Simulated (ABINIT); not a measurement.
**Beyond one shot: Diamond (Fd-3m, 2 atoms a cell)**

Aim: iterate the self-energy on Diamond (Fd-3m, 2 atoms a cell) and follow the gap from cycle to cycle.

Method: PBE and many-body steps on it, plane waves, in ABINIT 10.8.3.

**Experimental background.**

- Gap 5.47 eV: experimental band gap used as input; bulk crystal (quoted in “Enhanced Electron Emission Performance and Air‐Surface Stability in ScO‐Terminated Diamond for Thermionic Energy Converters”, 2024, pmc:11600692).

- Gap 5.5 eV: band gap, experimental literature value; bulk crystal (quoted in “Fermi level pinning by defects can explain the large reported carbon 1s binding energy variations in diamond”, 2019, arxiv:1902.02958).

Most raw output is cut from this account.

## Step 1: The starting structure

It takes space group Fd-3m (No. 227, cubic). The conventional cell has a = 3.567 Å, b = 3.567 Å, c = 3.567 Å, α = 90.00°, β = 90.00°, γ = 90.00°. C has 4 C at 1.54 Å nearest.

As a file:

```cif
data_structure
_symmetry_space_group_name_H-M 'Fd-3m:1'
_symmetry_Int_Tables_number 227
_cell_length_a 3.5667
_cell_length_b 3.5667
_cell_length_c 3.5667
_cell_angle_alpha 90.000
_cell_angle_beta 90.000
_cell_angle_gamma 90.000
_cell_volume 45.37
loop_
_atom_site_label
_atom_site_type_symbol
_atom_site_symmetry_multiplicity
_atom_site_Wyckoff_symbol
_atom_site_fract_x
_atom_site_fract_y
_atom_site_fract_z
_atom_site_occupancy
C1 C 8 b 0.00000 0.00000 0.50000 1
```

The cell and positions come from the Crystallography Open Database and are kept as given unless a step says otherwise.

## Step 2: Empty states on the mesh, 8×8×8 mesh, 96 bands

This step: ABINIT 10.8.3; DFT, PBE, plane waves, norm-conserving pseudopotentials.

The sums over transitions need many empty states on a uniform mesh; this step solves for them.

Contents of run.abi:

```
acell 3*1.0 Angstrom
rprim 
  -0.000000000000 1.783370000000 1.783370000000
  1.783370000000 0.000000000000 1.783370000000
  1.783370000000 1.783370000000 0.000000000000
ntypat 1
znucl 6
natom 2
typat 1 1
xred 
  -0.000000000000 0.000000000000 -0.000000000000
  0.250000000000 0.250000000000 0.250000000000
pp_dirpath "pseudos"
pseudos "C.upf"
ecut 37
ngkpt 8 8 8
nshiftk 1
shiftk 0 0 0
kptopt 1
chksymbreak 0
irdden 1
istwfk *1
nband 96
prtvol 0
optdriver 6
gwr_task "HDIAGO"
paral_kgb 0
occopt 1
indata_prefix "in"
outdata_prefix "out"
tmpdata_prefix "tmp"
```

Run with:

```console
> OMP_NUM_THREADS=1 mpirun -n 8 abinit run.abi > log
```

Elapsed: 4.5 s, on 8 MPI ranks of AMD EPYC 7R43, shared host; peak memory 0.6 GiB.

Numbers from this step:

```
gap                                                           : 4.190 eV
k of the valence top                                          : 0, 0, 0
k of the conduction bottom                                    : 0.375, 0.375, 0
least direct gap                                              : 5.626 eV
k points computed                                             : 29
lowest point of the top converged band, above the valence top : 193.1850 eV
```

On this mesh the gap is 4.190 eV.

The density comes from a self-consistent run that is not shown.

## Step 3: Screening, 8×8×8 mesh, 88 bands, screening to 261.2 eV

The RPA dielectric matrix is built and inverted for each q.

This step: RPA screening on PBE, plane waves, norm-conserving pseudopotentials.

Edit run.abi of step 2 so:

```diff
@@ -20,10 +20,11 @@
 chksymbreak 0
-irdden 1
 istwfk *1
-nband 96
-prtvol 0
-optdriver 6
-gwr_task "HDIAGO"
-paral_kgb 0
 occopt 1
+irdwfk 1
+optdriver 3
+nband 88
+ecuteps 9.6
+inclvkb 2
+awtr 1
+symchi 1
 indata_prefix "in"
```

Run time: 30 s. Hardware: 8 MPI ranks; peak memory 1.3 GiB.

This step gave:

```
ε∞ with local fields, on this mesh, along the program's q direction : 5.515
the same without local fields                                       : 5.949
plasma frequency                                                    : 31.18 eV
plane waves in the screening matrix                                 : 113
```

Local fields lower ε∞ by 7 %.

## Step 4: G0W0

The self-energy is evaluated for the states that the input lists, and the levels follow from it, in one-shot runs by the linearised quasiparticle equation.

This step: G0W0 on PBE, plane waves, norm-conserving pseudopotentials.

Edit run.abi of step 3 so:

```diff
@@ -23,8 +23,17 @@
 irdwfk 1
-optdriver 3
+optdriver 4
 nband 88
+gwcalctyp 0
+ecutsigx 37
+symsigma 1
+nkptgw 2
+kptgw 
+  0.0000000000 0.0000000000 0.0000000000
+  0.3750000000 0.3750000000 0.0000000000
+bdgw 
+  2 7
+  3 6
 ecuteps 9.6
-inclvkb 2
-awtr 1
-symchi 1
+irdscr 1
+ppmodel 1
 indata_prefix "in"
```

The job ended after 7 s (8 MPI ranks; peak memory 1.2 GiB).

Numbers from this step:

* G0W0 gap on the points computed: 5.487 eV
* starting gap on the mesh: 4.190 eV
* k of the valence top: 0, 0, 0
* k of the conduction bottom: 0.375, 0.375, 0
* Z at the valence top: 0.831
* Z at the conduction bottom: 0.842
* least direct G0W0 gap on the computed points: 7.407 eV

The gap on the mesh goes from 4.19 eV to 5.49 eV, a correction of +1.30 eV.

## Step 5: evGW0, cycle 1

This step: evGW0 on PBE, plane waves, norm-conserving pseudopotentials.

Edit run.abi of step 4 so:

```diff
@@ -25,12 +25,66 @@
 nband 88
-gwcalctyp 0
+gwcalctyp 10
 ecutsigx 37
 symsigma 1
-nkptgw 2
+nkptgw 29
 kptgw 
   0.0000000000 0.0000000000 0.0000000000
+  0.1250000000 0.0000000000 0.0000000000
+  0.2500000000 0.0000000000 0.0000000000
+  0.3750000000 0.0000000000 0.0000000000
+  0.5000000000 0.0000000000 0.0000000000
+  0.1250000000 0.1250000000 0.0000000000
+  0.2500000000 0.1250000000 0.0000000000
+  0.3750000000 0.1250000000 0.0000000000
+  0.5000000000 0.1250000000 0.0000000000
+  -0.3750000000 0.1250000000 0.0000000000
+  -0.2500000000 0.1250000000 0.0000000000
+  -0.1250000000 0.1250000000 0.0000000000
+  0.2500000000 0.2500000000 0.0000000000
+  0.3750000000 0.2500000000 0.0000000000
+  0.5000000000 0.2500000000 0.0000000000
+  -0.3750000000 0.2500000000 0.0000000000
+  -0.2500000000 0.2500000000 0.0000000000
   0.3750000000 0.3750000000 0.0000000000
+  0.5000000000 0.3750000000 0.0000000000
+  -0.3750000000 0.3750000000 0.0000000000
+  0.5000000000 0.5000000000 0.0000000000
+  0.3750000000 0.2500000000 0.1250000000
+  0.5000000000 0.2500000000 0.1250000000
+  -0.3750000000 0.2500000000 0.1250000000
+  0.5000000000 0.3750000000 0.1250000000
+  -0.3750000000 0.3750000000 0.1250000000
+  -0.2500000000 0.3750000000 0.1250000000
+  -0.3750000000 0.5000000000 0.1250000000
+  -0.2500000000 0.5000000000 0.2500000000
 bdgw 
-  2 7
-  3 6
+  1 8
+  1 8
+  1 8
+  1 8
+  1 8
+  1 8
+  1 8
+  1 8
+  1 8
+  1 8
+  1 8
+  1 8
+  1 8
+  1 8
+  1 8
+  1 8
+  1 8
+  1 8
+  1 8
+  1 8
+  1 8
+  1 8
+  1 8
+  1 8
+  1 8
+  1 8
+  1 8
+  1 8
+  1 8
 ecuteps 9.6
```

Run time: 8.7 min. Hardware: 8 MPI ranks; peak memory 2.3 GiB; 70 min of CPU time.

This step gave:

| Item | Value |
| --- | --- |
| quasiparticle gap on the mesh | 5.743 eV |
| gap of the density functional on the mesh | 4.190 eV |
| k of the valence top | 0, 0, 0 |
| k of the conduction bottom | 0.375, 0.375, 0 |
| Z at the valence top | 0.831 |
| Z at the conduction bottom | 0.842 |
| least direct quasiparticle gap on the computed points | 7.769 eV |

Against G0W0 in ABINIT (8×8×8 mesh, 88 bands, screening to 261.2 eV, Godby-Needs plasmon pole), the gap moves by +0.256 eV. This first cycle still uses the starting levels; it takes the full correction, at all points of the mesh, and its linearised value is 5.487 eV.

## Step 6: evGW0, cycle 2

The corrected levels of the last cycle go back in.

Edit run.abi of step 5 so:

```diff
@@ -92,2 +92,3 @@
 ppmodel 1
+irdqps 1
 indata_prefix "in"
```

It took 10 min on 8 MPI ranks; peak memory 2.3 GiB.

Numbers from this step:

```yaml
quasiparticle_gap_on_the_mesh: 5.634 eV
gap_of_the_density_functional_on_the_mesh: 4.190 eV
k_of_the_valence_top: 0, 0, 0
k_of_the_conduction_bottom: 0.375, 0.375, 0
least_direct_quasiparticle_gap_on_the_computed_points: 7.578 eV
```

Against the cycle before, the gap moves by −0.109 eV.

## Step 7: evGW0, cycle 3

run.abi is that of step 6.

The job ended after 9.6 min (8 MPI ranks; peak memory 2.3 GiB; 77 min of CPU time).

This step gave:

| Item | Value |
| --- | --- |
| quasiparticle gap on the mesh | 5.642 eV |
| gap of the density functional on the mesh | 4.190 eV |
| k of the valence top | 0, 0, 0 |
| k of the conduction bottom | 0.375, 0.375, 0 |
| least direct quasiparticle gap on the computed points | 7.596 eV |

Against the cycle before, the gap moves by +0.008 eV.

## Step 8: Screening, 8×8×8 mesh, 88 bands, screening to 261.2 eV

This step: RPA screening on PBE, plane waves, norm-conserving pseudopotentials.

Contents of run.abi:

```
acell 3*1.0 Angstrom
rprim 
  -0.000000000000 1.783370000000 1.783370000000
  1.783370000000 0.000000000000 1.783370000000
  1.783370000000 1.783370000000 0.000000000000
ntypat 1
znucl 6
natom 2
typat 1 1
xred 
  -0.000000000000 0.000000000000 -0.000000000000
  0.250000000000 0.250000000000 0.250000000000
pp_dirpath "pseudos"
pseudos "C.upf"
ecut 37
ngkpt 8 8 8
nshiftk 1
shiftk 0 0 0
kptopt 1
chksymbreak 0
istwfk *1
occopt 1
irdwfk 1
optdriver 3
nband 88
ecuteps 9.6
inclvkb 2
awtr 1
symchi 1
gwcalctyp 10
mbpt_sciss 2.086 eV
nqptdm 1
qptdm 
  0 0 0
indata_prefix "in"
outdata_prefix "out"
tmpdata_prefix "tmp"
```

Run time: 5 s. Hardware: 8 MPI ranks; peak memory 0.46 GiB; 36 s of CPU time.

This step gave:

| Item | Value |
| --- | --- |
| ε∞ with local fields, on this mesh, along the program's q direction | 4.839 |
| the same without local fields | 5.165 |
| plasma frequency | 31.18 eV |
| plane waves in the screening matrix | 113 |

This screening uses the functional's bands under a rigid shift, the mean opening of the cycle before.

## Step 9: Screening, 8×8×8 mesh, 88 bands, screening to 261.2 eV

This step: RPA screening on PBE from quasiparticle energies, plane waves, norm-conserving pseudopotentials.

Edit run.abi of step 8 so:

```diff
@@ -29,7 +29,34 @@
 symchi 1
+irdqps 1
 gwcalctyp 10
-mbpt_sciss 2.086 eV
-nqptdm 1
+nqptdm 28
 qptdm 
-  0 0 0
+  0.1250000000 0.0000000000 0.0000000000
+  0.2500000000 0.0000000000 0.0000000000
+  0.3750000000 0.0000000000 0.0000000000
+  0.5000000000 0.0000000000 0.0000000000
+  0.1250000000 0.1250000000 0.0000000000
+  0.2500000000 0.1250000000 0.0000000000
+  0.3750000000 0.1250000000 0.0000000000
+  0.5000000000 0.1250000000 0.0000000000
+  -0.3750000000 0.1250000000 0.0000000000
+  -0.2500000000 0.1250000000 0.0000000000
+  -0.1250000000 0.1250000000 0.0000000000
+  0.2500000000 0.2500000000 0.0000000000
+  0.3750000000 0.2500000000 0.0000000000
+  0.5000000000 0.2500000000 0.0000000000
+  -0.3750000000 0.2500000000 0.0000000000
+  -0.2500000000 0.2500000000 0.0000000000
+  0.3750000000 0.3750000000 0.0000000000
+  0.5000000000 0.3750000000 0.0000000000
+  -0.3750000000 0.3750000000 0.0000000000
+  0.5000000000 0.5000000000 0.0000000000
+  0.3750000000 0.2500000000 0.1250000000
+  0.5000000000 0.2500000000 0.1250000000
+  -0.3750000000 0.2500000000 0.1250000000
+  0.5000000000 0.3750000000 0.1250000000
+  -0.3750000000 0.3750000000 0.1250000000
+  -0.2500000000 0.3750000000 0.1250000000
+  -0.3750000000 0.5000000000 0.1250000000
+  -0.2500000000 0.5000000000 0.2500000000
 indata_prefix "in"
```

Contents of mrgscr.stdin:

```
2
merged
q0_SCR
out_SCR
1
```

Run with:

```console
> OMP_NUM_THREADS=1 mpirun -n 8 abinit run.abi > log; mrgscr < mrgscr.stdin
```

Run time: 53 s. Hardware: 8 MPI ranks; peak memory 1.3 GiB; 7 min of CPU time.

This step gave:

| Property | Result |
| --- | --- |
| plasma frequency | 31.18 eV |
| plane waves in the screening matrix | 113 |

This screening reads the quasiparticle levels of the cycle before.

## Step 10: evGW, cycle 1

This step: evGW on PBE, plane waves, norm-conserving pseudopotentials.

Edit run.abi of step 9 so:

```diff
@@ -23,12 +23,10 @@
 irdwfk 1
-optdriver 3
+optdriver 4
 nband 88
-ecuteps 9.6
-inclvkb 2
-awtr 1
-symchi 1
-irdqps 1
 gwcalctyp 10
-nqptdm 28
-qptdm 
+ecutsigx 37
+symsigma 1
+nkptgw 29
+kptgw 
+  0.0000000000 0.0000000000 0.0000000000
   0.1250000000 0.0000000000 0.0000000000
@@ -61,2 +59,36 @@
   -0.2500000000 0.5000000000 0.2500000000
+bdgw 
+  1 8
+  1 8
+  1 8
+  1 8
+  1 8
+  1 8
+  1 8
+  1 8
+  1 8
+  1 8
+  1 8
+  1 8
+  1 8
+  1 8
+  1 8
+  1 8
+  1 8
+  1 8
+  1 8
+  1 8
+  1 8
+  1 8
+  1 8
+  1 8
+  1 8
+  1 8
+  1 8
+  1 8
+  1 8
+ecuteps 9.6
+irdscr 1
+ppmodel 1
+irdqps 1
 indata_prefix "in"
```

Run with:

```console
> OMP_NUM_THREADS=1 mpirun -n 8 abinit run.abi > log
```

It took 10 min on 8 MPI ranks; peak memory 2.3 GiB; 80 min of CPU time.

Numbers from this step:

- quasiparticle gap on the mesh: 5.871 eV
- gap of the density functional on the mesh: 4.190 eV
- k of the valence top: 0, 0, 0
- k of the conduction bottom: 0.375, 0.375, 0
- least direct quasiparticle gap on the computed points: 7.835 eV

Against G0W0 in ABINIT (8×8×8 mesh, 88 bands, screening to 261.2 eV, Godby-Needs plasmon pole), the gap moves by +0.384 eV.

## Step 11: Screening, 8×8×8 mesh, 88 bands, screening to 261.2 eV

This step: RPA screening on PBE, plane waves, norm-conserving pseudopotentials.

Contents of run.abi:

```
acell 3*1.0 Angstrom
rprim 
  -0.000000000000 1.783370000000 1.783370000000
  1.783370000000 0.000000000000 1.783370000000
  1.783370000000 1.783370000000 0.000000000000
ntypat 1
znucl 6
natom 2
typat 1 1
xred 
  -0.000000000000 0.000000000000 -0.000000000000
  0.250000000000 0.250000000000 0.250000000000
pp_dirpath "pseudos"
pseudos "C.upf"
ecut 37
ngkpt 8 8 8
nshiftk 1
shiftk 0 0 0
kptopt 1
chksymbreak 0
istwfk *1
occopt 1
irdwfk 1
optdriver 3
nband 88
ecuteps 9.6
inclvkb 2
awtr 1
symchi 1
gwcalctyp 10
mbpt_sciss 2.401 eV
nqptdm 1
qptdm 
  0 0 0
indata_prefix "in"
outdata_prefix "out"
tmpdata_prefix "tmp"
```

Wall time 5.2 s (8 MPI ranks); peak memory 0.41 GiB.

This step gave:

```yaml
eps_infinity_with_local_fields_on_this_mesh_along_the_program_s_q_direction: 4.755
the_same_without_local_fields: 5.069
plasma_frequency: 31.18 eV
plane_waves_in_the_screening_matrix: 113
```

This screening uses the functional's bands under a rigid shift, the mean opening of the cycle before.

## Step 12: Screening, 8×8×8 mesh, 88 bands, screening to 261.2 eV

This step: RPA screening on PBE from quasiparticle energies, plane waves, norm-conserving pseudopotentials.

Edit run.abi of step 11 so:

```diff
@@ -29,7 +29,34 @@
 symchi 1
+irdqps 1
 gwcalctyp 10
-mbpt_sciss 2.401 eV
-nqptdm 1
+nqptdm 28
 qptdm 
-  0 0 0
+  0.1250000000 0.0000000000 0.0000000000
+  0.2500000000 0.0000000000 0.0000000000
+  0.3750000000 0.0000000000 0.0000000000
+  0.5000000000 0.0000000000 0.0000000000
+  0.1250000000 0.1250000000 0.0000000000
+  0.2500000000 0.1250000000 0.0000000000
+  0.3750000000 0.1250000000 0.0000000000
+  0.5000000000 0.1250000000 0.0000000000
+  -0.3750000000 0.1250000000 0.0000000000
+  -0.2500000000 0.1250000000 0.0000000000
+  -0.1250000000 0.1250000000 0.0000000000
+  0.2500000000 0.2500000000 0.0000000000
+  0.3750000000 0.2500000000 0.0000000000
+  0.5000000000 0.2500000000 0.0000000000
+  -0.3750000000 0.2500000000 0.0000000000
+  -0.2500000000 0.2500000000 0.0000000000
+  0.3750000000 0.3750000000 0.0000000000
+  0.5000000000 0.3750000000 0.0000000000
+  -0.3750000000 0.3750000000 0.0000000000
+  0.5000000000 0.5000000000 0.0000000000
+  0.3750000000 0.2500000000 0.1250000000
+  0.5000000000 0.2500000000 0.1250000000
+  -0.3750000000 0.2500000000 0.1250000000
+  0.5000000000 0.3750000000 0.1250000000
+  -0.3750000000 0.3750000000 0.1250000000
+  -0.2500000000 0.3750000000 0.1250000000
+  -0.3750000000 0.5000000000 0.1250000000
+  -0.2500000000 0.5000000000 0.2500000000
 indata_prefix "in"
```

mrgscr.stdin is that of step 9.

Run with:

```console
> OMP_NUM_THREADS=1 mpirun -n 8 abinit run.abi > log; mrgscr < mrgscr.stdin
```

Elapsed: 55 s, on 8 MPI ranks; peak memory 1.3 GiB.

This step gave:

* plasma frequency: 31.18 eV
* plane waves in the screening matrix: 113

This screening reads the quasiparticle levels of the cycle before.

## Step 13: evGW, cycle 2

This step: evGW on PBE, plane waves, norm-conserving pseudopotentials.

Edit run.abi of step 12 so:

```diff
@@ -23,12 +23,10 @@
 irdwfk 1
-optdriver 3
+optdriver 4
 nband 88
-ecuteps 9.6
-inclvkb 2
-awtr 1
-symchi 1
-irdqps 1
 gwcalctyp 10
-nqptdm 28
-qptdm 
+ecutsigx 37
+symsigma 1
+nkptgw 29
+kptgw 
+  0.0000000000 0.0000000000 0.0000000000
   0.1250000000 0.0000000000 0.0000000000
@@ -61,2 +59,36 @@
   -0.2500000000 0.5000000000 0.2500000000
+bdgw 
+  1 8
+  1 8
+  1 8
+  1 8
+  1 8
+  1 8
+  1 8
+  1 8
+  1 8
+  1 8
+  1 8
+  1 8
+  1 8
+  1 8
+  1 8
+  1 8
+  1 8
+  1 8
+  1 8
+  1 8
+  1 8
+  1 8
+  1 8
+  1 8
+  1 8
+  1 8
+  1 8
+  1 8
+  1 8
+ecuteps 9.6
+irdscr 1
+ppmodel 1
+irdqps 1
 indata_prefix "in"
```

Run with:

```console
> OMP_NUM_THREADS=1 mpirun -n 8 abinit run.abi > log
```

Elapsed: 11 min, on 8 MPI ranks; peak memory 2.3 GiB; 86 min of CPU time.

Numbers from this step:

```yaml
quasiparticle_gap_on_the_mesh: 5.892 eV
gap_of_the_density_functional_on_the_mesh: 4.190 eV
k_of_the_valence_top: 0, 0, 0
k_of_the_conduction_bottom: 0.375, 0.375, 0
least_direct_quasiparticle_gap_on_the_computed_points: 7.857 eV
```

Against the cycle before, the gap moves by +0.021 eV.

## Step 14: Side by side

Times are wall times on 8 MPI ranks of AMD EPYC 7R43, shared host, good to a factor of about two. A run's time includes the screening step that it read.

```csv
run,mesh,bands,screening cutoff (eV),DFT gap (eV),gap on the mesh (eV),direct (eV),ε∞ used,time
G0W0,8×8×8,88,261.2,4.190,5.487,7.407,5.52,37 s
"evGW0, cycle 1",8×8×8,88,261.2,4.190,5.743,7.769,5.52,9.2 min
"evGW0, cycle 2",8×8×8,88,261.2,4.190,5.634,7.578,5.52,11 min
"evGW0, cycle 3",8×8×8,88,261.2,4.190,5.642,7.596,5.52,10 min
"evGW, cycle 1",8×8×8,88,261.2,4.190,5.871,7.835,4.84,11 min
"evGW, cycle 2",8×8×8,88,261.2,4.190,5.892,7.857,4.76,12 min
```

## Step 15: What came out

```
G0W0           : 5.487 eV
evGW0, cycle 1 : 5.743 eV
evGW0, cycle 2 : 5.634 eV
evGW0, cycle 3 : 5.642 eV
evGW, cycle 1  : 5.871 eV
evGW, cycle 2  : 5.892 eV
known limits   : not at the basis limit
```

**Reading.** Only the bands that the input lists are updated; the others, empty or deep, keep the functional's energies or take a rigid shift. The evGW loop starts from the last levels of evGW0, so its cycles and time come on top of those. evGW0 ends at 5.64 eV, +0.15 eV from G0W0, after 3 cycles that took 29 min beside the first screening; the last moved the gap by 0.008 eV. evGW ends at 5.89 eV, +0.41 eV from G0W0, after 2 cycles that took 23 min beside the first screening; the last moved the gap by 0.021 eV. The first cycle of evGW0 takes the full correction, without the factor Z, so it overshoots the one-shot value. Against experiment, by evGW, cycle 2: the gap of 5.89 eV lies +0.42 eV from the measured 5.47 eV (kind not stated, quoted 2024); the gap of 5.89 eV lies +0.39 eV from the measured 5.5 eV (kind not stated, quoted 2019). These are gaps on the mesh, at modest bands and cutoff. The calculation has static nuclei and no excitons; a measured gap holds zero-point and thermal motion, which mostly lowers it. Bands and cutoff are finite, so the gap is not at the basis limit. The miss can reach some tenths of an eV and take either sign; the mesh is an error of its own. In the updated screening the q = 0 part is built from Kohn-Sham bands under a rigid shift, the other q from the quasiparticle levels.

[Paths, hosts, dates, memory and timing lines, banners, echoed tables and standing remarks are left out of the program output.]

[Logs are printed without paths, hosts, clocks, repeated set-up lines and the standing remarks that a program may print on its own settings, such as how far it seeks lower states.]

[Runs of the session that timed out or met a known fault of the program may be left out.]

[Hosts, paths, dates, database ids (printed as entryN), source tags and the programs' standing remarks are cut or masked in the printed files.]

[G0W0 gaps are taken among the corrected bands and points alone; a level outside them can change the order at an edge.]

[Where the unnamed code stands beside ABINIT at settings called matched, ABINIT's density can come from a denser mesh and the files from another edition; pairs whose starting gaps differed by over 0.03 eV were left out, so agreement reads better than it is.]
